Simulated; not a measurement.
# Monolayer ZnIn2S4: surface electronic structure, part 2 of 4

Aim: the bands that angle-resolved photoemission would see on monolayer ZnIn2S4, and the vacuum level. Spin–orbit coupling is left out of the bands unless a step names it.

DFT, LDA, plane-wave PAW, default files, scalar-relativistic (the session's first sound run).

So far. Step 2 (The crystal that the slab is cut from): The DOS rests on a finite mesh, so a small value at the Fermi level is uncertain. At the Fermi level the DOS is 0.88 states/eV a cell, and on the broadened curves S 3p holds 80 % of the total there.

## (3) Relaxation

System of this step: ZnIn2S4. The cell holds 7 atoms: 4 S, 1 Zn and 2 In. Its edges and angles: a = 3.850 Å, b = 3.850 Å, c = 24.267 Å, α = 90.0°, β = 90.0°, γ = 120.0°. It derives from ZnIn2S4. How the cell was made: sheets cut from a layered crystal; 1 sheet. Regions: L1, 1 atom (1 S); L2, 1 atom (1 Zn); L3, 1 atom (1 S); mid, 1 atom (1 In); rest, 3 atoms (2 S and 1 In). Vacuum lies along c.

Levels and vacuum steps follow bond lengths, so the atoms are relaxed first. A dipole correction cancels the field between unlike faces. A dispersion term is on. Its parameters are those fitted for PBE, a rough choice beside LDA, which binds strongly by itself.

File input.yaml:

```yaml
crystal:
  lattice:
    - [3.85, 0.0, 0.0]
    - [-1.925, 3.334197805, 0.0]
    - [0.0, 0.0, 24.26734]
  atoms:
    - { symbol: S, position: [0.666666667, 0.333333333, 0.690942641] }
    - { symbol: Zn, position: [0.0, 0.0, 0.658398489] }
    - { symbol: S, position: [0.0, 0.0, 0.556698015] }
    - { symbol: In, position: [0.666666667, 0.333333333, 0.499745749] }
    - { symbol: S, position: [0.333333333, 0.666666667, 0.442793483] }
    - { symbol: In, position: [0.333333333, 0.666666667, 0.341093008] }
    - { symbol: S, position: [0.0, 0.0, 0.309057359] }
kpoints:
  mp_grid: { grid: [6, 6, 1] }
scf:
  occupations: { method: fermi_dirac, width: 0.02 }
  n_extra_bands: 8
hamiltonian:
  xc: lda
  pseudopotentials: { kind: paw }
  dispersion: d3bj
output:
  forces: true
  write_potential: true
  volumetric_format: []
efield:
  axis: 3
  dipole_correction: true
relax:
  f_tol: 0.03
  max_steps: 45
```

Started as:

```sh
$ dft run input.yaml --threads 4 --pin off --max-ram 12288MiB --backend cpu --events-out ev --progress --plain --runs-dir out
```

Numbers of over 12 decimals in the logs are rounded to 6 here.

The program printed:

```text
Warning: the engine holds no damping parameters fitted to this dispersion correction and functional, so the run takes those fitted to pbe (hamiltonian.dispersion, under Limitations)
[...]
Crystal: 7 atoms, lattice volume = 311.512 Å³
Basis set: ecut = 420 eV, 6081 PW (Γ)
Bands: 39, of which v1, the nominal top of the filled ones, is band 31 counted from 1 (30 counted from 0)
Symmetry: 6 space group operations
[...]
k-points: 7 of 36 (time reversal used)
[...]
SCF iter   1: F=—  HF=-17643.679760 eV  |F-HF|=—  |Δ(HF+E_count)|=         —  Δρ=5.91e-3  dr2=8.81e-1  ethr=1.77e-3  p=-0.240 e·Å  D=-1.39e-1 V/Å  ΔV_dip=3.38 eV  dr2_dipole=4.96e-1  V_vac-E_F(+/−)=6.88/3.50 eV  ⟨swp⟩=10.1  Hψ=1556  notcnv=0  defer=1
efield: sawtooth ramp at fractional position 0.9500 (placed from the atoms, in the widest stretch of the axis that holds none; the zero of the levels goes with the place), width 0.1000; the density the first Hamiltonian is built on has a dipole p = -0.240 e·Å; the dipole correction subtracts the counter field D = -1.39e-1 V/Å, which shifts the + side's vacuum level by +3.38 eV against the − side's; the planar-averaged density in the ramp window peaks in size at 4.6e-5 e/Å³
[...]
SCF iter   2: F=—  HF=-17643.654863 eV  |F-HF|=—  |Δ(HF+E_count)|=   2.49e-2  Δρ=6.08e-3  dr2=2.40e0  ethr=1.42e-3  p=-0.279 e·Å  D=-1.62e-1 V/Å  ΔV_dip=3.93 eV  dr2_dipole=1.48e0  V_vac-E_F(+/−)=7.33/3.40 eV  ⟨swp⟩=3.0  Hψ=575  notcnv=0  defer=18  recentre
[...]
SCF iter  11: F=-17643.604999 eV  HF=-17643.605034 eV  |F-HF|=3.53e-5  |Δ(HF+E_count)|=   1.39e-7  Δρ=1.74e-5  dr2=2.20e-5  ethr=3.63e-8  p=-0.267 e·Å  D=-1.55e-1 V/Å  ΔV_dip=3.77 eV  dr2_dipole=1.38e-5  V_vac-E_F(+/−)=7.23/3.46 eV  ⟨swp⟩=11.0  Hψ=2292  notcnv=0
SCF 1 converged in 11 iterations: F = -17643.604999 eV  dr2 = 2.20e-5
[...]
relax step   1: F+E_penalty+E_count = -17643.60499878 eV  Δ(F+E_penalty+E_count) = +0.000e0 eV  max|allowed force component| = 1.968e0 eV/Å  Δτ_max = 0.0000 Å  (11 SCF iters, dr2 threshold 2.25e-5 eV, accepted)
[...]
iter 1 solved again at ethr=4.16e-4 eV; its pass at ethr=3.10e-3 eV (dr2=2.58e-1 eV) is discarded
SCF iter   1: F=—  HF=-17644.205032 eV  |F-HF|=—  |Δ(HF+E_count)|=         —  Δρ=6.51e-3  dr2=2.56e-1  ethr=4.16e-4  p=-0.267 e·Å  D=-1.55e-1 V/Å  ΔV_dip=3.77 eV  dr2_dipole=7.43e-2  V_vac-E_F(+/−)=7.14/3.38 eV  ⟨swp⟩=1.6  Hψ=1349  notcnv=0  defer=6
efield: sawtooth ramp at fractional position 0.9500 (handed on by an earlier solve), width 0.1000; the density the first Hamiltonian is built on has a dipole p = -0.267 e·Å; the dipole correction subtracts the counter field D = -1.55e-1 V/Å, which shifts the + side's vacuum level by +3.77 eV against the − side's; the planar-averaged density in the ramp window peaks in size at 3.6e-6 e/Å³
[...]
SCF iter   2: F=—  HF=-17644.146977 eV  |F-HF|=—  |Δ(HF+E_count)|=   5.81e-2  Δρ=2.12e-3  dr2=4.02e-2  ethr=4.14e-4  p=-0.236 e·Å  D=-1.37e-1 V/Å  ΔV_dip=3.32 eV  dr2_dipole=8.47e-3  V_vac-E_F(+/−)=6.88/3.56 eV  ⟨swp⟩=3.3  Hψ=520  notcnv=0  defer=6
[...]
SCF iter   6: F=-17644.137338 eV  HF=-17644.137363 eV  |F-HF|=2.50e-5  |Δ(HF+E_count)|=   9.14e-5  Δρ=4.26e-5  dr2=2.38e-5  ethr=1.61e-7  p=-0.229 e·Å  D=-1.33e-1 V/Å  ΔV_dip=3.23 eV  dr2_dipole=8.33e-6  V_vac-E_F(+/−)=6.92/3.69 eV  ⟨swp⟩=11.4  Hψ=2881  notcnv=0
SCF 2 converged in 6 iterations: F = -17644.137338 eV  dr2 = 2.38e-5
relax step   2: F+E_penalty+E_count = -17644.13733790 eV  Δ(F+E_penalty+E_count) = -5.323e-1 eV  max|allowed force component| = 7.761e-1 eV/Å  Δτ_max = 0.1969 Å  (6 SCF iters, dr2 threshold 1.00e-4 eV, accepted)
SCF iter   1: F=—  HF=-17644.269841 eV  |F-HF|=—  |Δ(HF+E_count)|=         —  Δρ=3.30e-3  dr2=1.38e-1  ethr=1.57e-3  p=-0.229 e·Å  D=-1.33e-1 V/Å  ΔV_dip=3.23 eV  dr2_dipole=9.22e-2  V_vac-E_F(+/−)=7.05/3.82 eV  ⟨swp⟩=4.1  Hψ=708  notcnv=0  defer=16
[...]
SCF iter   7: F=-17644.240213 eV  HF=-17644.240209 eV  |F-HF|=4.56e-6  |Δ(HF+E_count)|=   1.84e-5  Δρ=4.11e-5  dr2=6.03e-6  ethr=6.07e-8  p=-0.173 e·Å  D=-1.01e-1 V/Å  ΔV_dip=2.44 eV  dr2_dipole=2.10e-7  V_vac-E_F(+/−)=6.83/4.39 eV  ⟨swp⟩=11.1  Hψ=2823  notcnv=0
SCF 3 converged in 7 iterations: F = -17644.240213 eV  dr2 = 6.03e-6
relax step   3: F+E_penalty+E_count = -17644.24021347 eV  Δ(F+E_penalty+E_count) = -1.029e-1 eV  max|allowed force component| = 4.821e-1 eV/Å  Δτ_max = 0.1493 Å  (7 SCF iters, dr2 threshold 3.76e-5 eV, accepted)
[...]
relax step   4: F+E_penalty+E_count = -17644.26537604 eV  Δ(F+E_penalty+E_count) = -2.516e-2 eV  max|allowed force component| = 3.584e-2 eV/Å  Δτ_max = 0.0695 Å  (6 SCF iters, dr2 threshold 3.62e-5 eV, accepted)
[...]
relax step   5: F+E_penalty+E_count = -17644.26539029 eV  Δ(F+E_penalty+E_count) = -1.425e-5 eV  max|allowed force component| = 3.508e-2 eV/Å  Δτ_max = 0.0000 Å  (5 SCF iters, accepted)
SCF iter   1: F=—  HF=-17644.266299 eV  |F-HF|=—  |Δ(HF+E_count)|=         —  Δρ=6.35e-4  dr2=1.09e-3  ethr=7.16e-5  p=-0.175 e·Å  D=-1.01e-1 V/Å  ΔV_dip=2.46 eV  dr2_dipole=1.60e-6  V_vac-E_F(+/−)=6.79/4.33 eV  ⟨swp⟩=3.9  Hψ=640  notcnv=0  defer=22
[...]
SCF iter   7: F=-17644.265930 eV  HF=-17644.265930 eV  |F-HF|=4.88e-8  |Δ(HF+E_count)|=   1.78e-7  Δρ=2.59e-6  dr2=7.60e-8  ethr=1.61e-10  p=-0.173 e·Å  D=-1.01e-1 V/Å  ΔV_dip=2.44 eV  dr2_dipole=1.08e-8  V_vac-E_F(+/−)=6.78/4.33 eV  ⟨swp⟩=10.7  Hψ=2158  notcnv=0
SCF 6 converged in 7 iterations: F = -17644.265930 eV  dr2 = 7.60e-8
relax step   6: F+E_penalty+E_count = -17644.26592983 eV  Δ(F+E_penalty+E_count) = -5.395e-4 eV  max|allowed force component| = 2.534e-2 eV/Å  Δτ_max = 0.0262 Å  (7 SCF iters, accepted)
NSCF: frozen V_eff on 7 k-points
the band table was solved once a step of the walk had ended and its energy, with any forces and stress, was formed, with the checks that follow a solve (1659 applications of the Hamiltonian). They found nothing against the state; the energy, forces and stress were not computed again (output.eigenvalues in the input reference)
WARN: The output density's exchange-correlation potential varies sharply where the density is thin. Do not read a vacuum level from v_tot or v_xc, or from such a field of the output density. On a cell that repeats whose density bears no net charge and no dipole along the vacuum's axis use v_es (v_loc + v_h of the components); under efield.dipole_correction with no amplitude use v_es + v_field, which holds any externa [...]
SCF converged after 7 iterations
Free energy (F): -17644.265930 eV
[...]
Internal energy: -17644.264386 eV  (E = F + TS)
E sigma→0 (E₀):  -17644.265158 eV
Entropy (-TS):   -0.001544 eV (-0.221 meV/atom)
Fermi energy:    0.744705 eV
Dipole field:    D = -0.100543 V/Å  (p = -0.173088 e·Å, saw-weighted, corrected)
Work function:   Φ+ = 6.7745 eV   Φ− = 4.3346 eV
Levels:          The Fermi level and band energies are counted from a zero that moves with the ramp; work functions are not
[...]
--- Forces (eV/Å), atoms counted from 1 ---
  atom   1  S      0.00000000    -0.00000000     0.00274129
  atom   2  Zn     0.00000000     0.00000000     0.00656394
  atom   3  S      0.00000000     0.00000000    -0.00424214
  atom   4  In     0.00000000    -0.00000000     0.02536607
  atom   5  S     -0.00000000    -0.00000000    -0.02401868
  atom   6  In     0.00000000     0.00000000    -0.00663264
  atom   7  S     -0.00000000    -0.00000000     0.00042202
  max |Σ_I F_I| component: 2.00e-4 eV/Å
--- Band table (eV; the first three rows and the last of 7) ---
  k-point 0: bands = [... 27 lower, -1.0922, -0.3544, 0.5831, 0.7447, 0.7447, 2.0625, 2.9251, 3.8982, ... 4 higher]
  k-point 1: bands = [... 27 lower, -0.9896, -0.6013, 0.1588, 0.3348, 1.3724, 2.5557, 3.4272, 4.0255, ... 4 higher]
  k-point 2: bands = [... 27 lower, -1.5978, -1.0922, -0.3346, 0.3444, 1.4996, 1.9961, 2.7524, 4.4843, ... 4 higher]
  k-point 6: bands = [... 27 lower, -2.6733, -1.9235, -1.1464, 0.4378, 2.1736, 2.4392, 3.7451, 4.4313, ... 4 higher]
--- Relaxed structure (6 steps of the walk, 6 accepted, 0 SCFs on fresh bases) ---
  F+E_penalty+E_count = -17644.26592983 eV   max|allowed force component| = 2.534e-2 eV/Å
  atoms:
    - { symbol: S, position: [0.666667, 0.333333, 0.675817] }
    - { symbol: Zn, position: [2.4283059094228485e-18, 0, 0.661404] }
    - { symbol: S, position: [5.423571071725334e-19, 0, 0.557369] }
    - { symbol: In, position: [0.666667, 0.333333, 0.508328] }
    - { symbol: S, position: [0.333333, 0.666667, 0.445704] }
    - { symbol: In, position: [0.333333, 0.666667, 0.347747] }
    - { symbol: S, position: [-5.411555126865339e-18, 0, 0.302360] }
```

Run time: 12 s. Hardware: 4 threads of Intel Xeon Platinum 8488C (Sapphire Rapids), shared host; peak memory 0.7 GiB.

Relaxation path:

```
step  energy less that of the first step (eV)  largest force component (eV/Å)
   1                                   0.0000                          1.9678
   2                                  -0.5323                          0.7761
   3                                  -0.6352                          0.4821
   4                                  -0.6604                          0.0358
   5                                  -0.6604                          0.0351
   6                                  -0.6609                          0.0253
```

Forces are held to the 6 operations that the run works with; a distortion that breaks them can't arise in this run.

The atoms that moved most (Å):

```
atom     dx     dy      dz  length
  S1  0.000  0.000  -0.367   0.367
 In4  0.000  0.000   0.208   0.208
  S7  0.000  0.000  -0.163   0.163
 In6  0.000  0.000   0.161   0.161
 Zn2  0.000  0.000   0.073   0.073
  S5  0.000  0.000   0.071   0.071
  S3  0.000  0.000   0.016   0.016
```

This step gave:

```
free energy               : -17644.2659 eV
energy at zero smearing   : -17644.2652 eV
smearing term TS          : 0.001544 eV
Fermi energy              : 0.7447 eV
symmetry operations       : 6
work function, upper face : 6.776 eV
work function, lower face : 4.333 eV
```

The relaxation ends 94 meV an atom lower, with a largest force component of 0.025 eV/Å.

## (4) Layer-resolved bands, DOS and potential

The main run: bands along the zone's path, the projected DOS and the planar potential.

File input.yaml:

```yaml
crystal:
  lattice:
    - [3.8500000002, 0.0, 0.0]
    - [-1.9250000001, 3.3341978048, 0.0]
    - [0.0, 0.0, 24.26734]
  atoms:
    - { symbol: S, position: [0.6666666667, 0.3333333333, 0.6758168083] }
    - { symbol: Zn, position: [0.0, 0.0, 0.6614036127] }
    - { symbol: S, position: [0.0, 0.0, 0.5573692032] }
    - { symbol: In, position: [0.6666666667, 0.3333333333, 0.5083275276] }
    - { symbol: S, position: [0.3333333333, 0.6666666667, 0.4457043602] }
    - { symbol: In, position: [0.3333333333, 0.6666666667, 0.3477468844] }
    - { symbol: S, position: [0.0, 0.0, 0.3023603475] }
kpoints:
  mp_grid: { grid: [12, 12, 1] }
scf:
  occupations: { method: fermi_dirac, width: 0.02 }
  n_extra_bands: 10
hamiltonian:
  xc: lda
  pseudopotentials: { kind: paw }
output:
  forces: true
  write_potential: true
  volumetric_format: []
  efg: { contact_densities: true }
  dos:
    projected: true
    de: 0.05
    e_range: [-30, 12]
    method: { smearing: { sigma: 0.12, scheme: gaussian } }
  eigenstates:
    kpoints:
      - [0.33333333, 0.33333333, 0.0]
      - [0.31666667, 0.31666667, 0.0]
      - [0.3, 0.3, 0.0]
      - [0.28333333, 0.28333333, 0.0]
      - [0.26666667, 0.26666667, 0.0]
      - [0.25, 0.25, 0.0]
      # [... 40 more points ...]
      - [0.36666667, 0.26666667, 0.0]
      - [0.35, 0.3, 0.0]
    e_range: [-8.0, 6.0]
    unfold:
      supercell_matrix: [[1, 0, 0], [0, 1, 0], [0, 0, 1]]
      layers:
        axis: 3
        edges: [0.13753, 0.397216, 0.422657, 0.55552, 0.609386, 0.840647]
efield:
  axis: 3
  dipole_correction: true
```

The program printed:

```text
[...]
Crystal: 7 atoms, lattice volume = 311.512 Å³
Basis set: ecut = 420 eV, 6081 PW (Γ)
Bands: 41, of which v1, the nominal top of the filled ones, is band 31 counted from 1 (30 counted from 0)
Symmetry: 6 space group operations
[...]
k-points: 19 of 144 (time reversal used)
[...]
SCF iter   1: F=—  HF=-17642.494174 eV  |F-HF|=—  |Δ(HF+E_count)|=         —  Δρ=5.72e-3  dr2=4.08e-1  ethr=1.77e-3  p=-0.130 e·Å  D=-7.53e-2 V/Å  ΔV_dip=1.83 eV  dr2_dipole=2.02e-1  V_vac-E_F(+/−)=6.52/4.69 eV  ⟨swp⟩=10.3  Hψ=4545  notcnv=0  defer=3
[...]
SCF iter  15: F=-17642.419444 eV  HF=-17642.419444 eV  |F-HF|=8.67e-9  |Δ(HF+E_count)|=   8.69e-9  Δρ=1.00e-6  dr2=6.60e-9  ethr=1.61e-10  p=-0.185 e·Å  D=-1.07e-1 V/Å  ΔV_dip=2.61 eV  dr2_dipole=3.13e-9  V_vac-E_F(+/−)=6.79/4.19 eV  ⟨swp⟩=20.9  Hψ=6857  notcnv=0
SCF 1 converged in 15 iterations: F = -17642.419444 eV  dr2 = 6.60e-9
[...]
efield: sawtooth ramp at fractional position 0.9391 (kept from the solve that this one continues, or follows in the run), width 0.1000; the density the first Hamiltonian is built on has a dipole p = -0.185 e·Å; the dipole correction subtracts the counter field D = -1.07e-1 V/Å, which shifts the + side's vacuum level by +2.61 eV against the − side's; the planar-averaged density in the ramp window peaks in size at 4.0e-6 e/Å³
[...]
SCF converged after 15 iterations
Free energy (F): -17642.419444 eV
[...]
Internal energy: -17642.418347 eV  (E = F + TS)
E sigma→0 (E₀):  -17642.418895 eV
Entropy (-TS):   -0.001097 eV (-0.157 meV/atom)
Fermi energy:    0.835828 eV
Dipole field:    D = -0.107516 V/Å  (p = -0.185091 e·Å, saw-weighted, corrected)
Work function:   Φ+ = 6.7940 eV   Φ− = 4.1849 eV
[...]
--- Forces (eV/Å), atoms counted from 1 ---
  atom   1  S      0.00000000    -0.00000000     0.05310595
  atom   2  Zn     0.00000000     0.00000000     0.12987814
  atom   3  S      0.00000000     0.00000000    -0.00464164
  atom   4  In     0.00000000    -0.00000000     0.05841753
  atom   5  S      0.00000000    -0.00000000    -0.07548319
  atom   6  In     0.00000000     0.00000000    -0.02845314
  atom   7  S      0.00000000    -0.00000000    -0.13258383
  max |Σ_I F_I| component: 2.40e-4 eV/Å
[...]
atom   1  S  V_zz =   -10.115904   η = 0.0000   by run symmetry: allowed
            electrostatic potential = -1628.440973 V   contact ρ = 19601.737076 e/Å³
  atom   2  Zn V_zz =    +8.987516   η = 0.0000   by run symmetry: allowed
            electrostatic potential = -3936.343072 V   contact ρ = 165745.329992 e/Å³
  atom   3  S  V_zz =    -3.493165   η = 0.0000   by run symmetry: allowed
            electrostatic potential = -1626.827384 V   contact ρ = 19607.000818 e/Å³
  atom   4  In V_zz =    +7.304786   η = 0.0000   by run symmetry: allowed
            electrostatic potential = -7928.176335 V   contact ρ = 1128432.430126 e/Å³
  atom   5  S  V_zz =   +10.733787   η = 0.0000   by run symmetry: allowed
            electrostatic potential = -1626.458225 V   contact ρ = 19606.421595 e/Å³
  atom   6  In V_zz =    -8.933384   η = 0.0000   by run symmetry: allowed
            electrostatic potential = -7927.301612 V   contact ρ = 1128450.817909 e/Å³
  atom   7  S  V_zz =    -6.589333   η = 0.0000   by run symmetry: allowed
            electrostatic potential = -1625.601211 V   contact ρ = 19606.669682 e/Å³
--- Band table (eV; the first three rows and the last of 19) ---
  k-point 0: bands = [... 27 lower, -1.0680, -0.3034, 0.5730, 0.8785, 0.8785, 2.0865, 2.9557, 4.0014, ... 6 higher]
  k-point 1: bands = [... 27 lower, -1.0071, -0.0425, 0.3836, 0.7618, 0.8697, 2.3435, 3.2986, 4.0149, ... 6 higher]
  k-point 2: bands = [... 27 lower, -0.9696, -0.4751, 0.2408, 0.4666, 1.3431, 2.5715, 3.4032, 4.0429, ... 6 higher]
  k-point 18: bands = [... 27 lower, -2.6082, -1.8454, -1.0989, 0.5472, 2.1712, 2.4137, 3.7380, 4.4257, ... 6 higher]
```

It took 22 s on 4 threads; peak memory 0.99 GiB; 84 s of CPU time.

This step gave:

| Item | Value |
| --- | --- |
| free energy | -17642.4194 eV |
| energy at zero smearing | -17642.4189 eV |
| smearing term TS | 0.001097 eV |
| Fermi energy | 0.8358 eV |
| share of occupied states in no projected shell | 0.0056 of the occupied states in the window |
| DOS at the Fermi level | 0.7236 states/eV/cell |
| work function, upper face | 6.793 eV |
| work function, lower face | 4.186 eV |

A(k,E), total over k along the path and E. Zero: Fermi level.

Ten even steps from '_' (0.23 eV⁻¹) to '@' (5.87 eV⁻¹), each cell a mean:
```
____......::----++++==========++####**++==++++++++==--..____
::......____..::--==**########++--::::::::::::::::::::::..::
......::::::::::--------------::::..____________________....
__........::::::::::::..__..::::::..________________......__
____________........__..::..__......::::....______....______
----====----::..__....::..::::....::::..............::------
____________..::..______________....::::::::::::----::..____
________________..::::..::::..::..____....::::::..__________
................::::==++++++==--::........::::::::..........
____________..::------::....----::----::....________________
__________......::..__..::......::..__....::::::::..________
::::::::--::::------==++++++--::::==--::::::::::::----::::::
..::::::::==++==--::==++==++++==::....::::::::::::::::::::::
....::----::..::--++++++++++++++++**==::....______..::::....
====--....::--==**====--::::--========++====================
============++==::::..________::::::----======----::::::--==
....::--====::::::..::::::::::::::::::::----====++++==--::..
******++==--::::::..............::::::::----------==**##****
@@@@@@%%%%######******************##########%%%%%%%%%%@@@@@@
======++**##****++++++++++++++++++****##**++++++++==========
::::::::::....::::..............::::....::::::::::::::::::::
::::::::::..............................::..............::::
```
Columns: k along the path (Å⁻¹) from 0 to 2.57; rows upwards: E (eV) from -7.7 to 4.47.

(Continued in part 3 of 4.)

[Logs are printed without paths, hosts, clocks, repeated set-up lines and the standing remarks that a program may print on its own settings, such as how far it seeks lower states.]

[Hosts, paths, dates, database ids (printed as entryN), source tags and the programs' standing remarks are cut or masked in the printed files.]

[Maps of the electrostatic potential energy from the program leave out the sawtooth potential of an applied field or a dipole correction, so their vacuum need not be flat; work functions include it.]
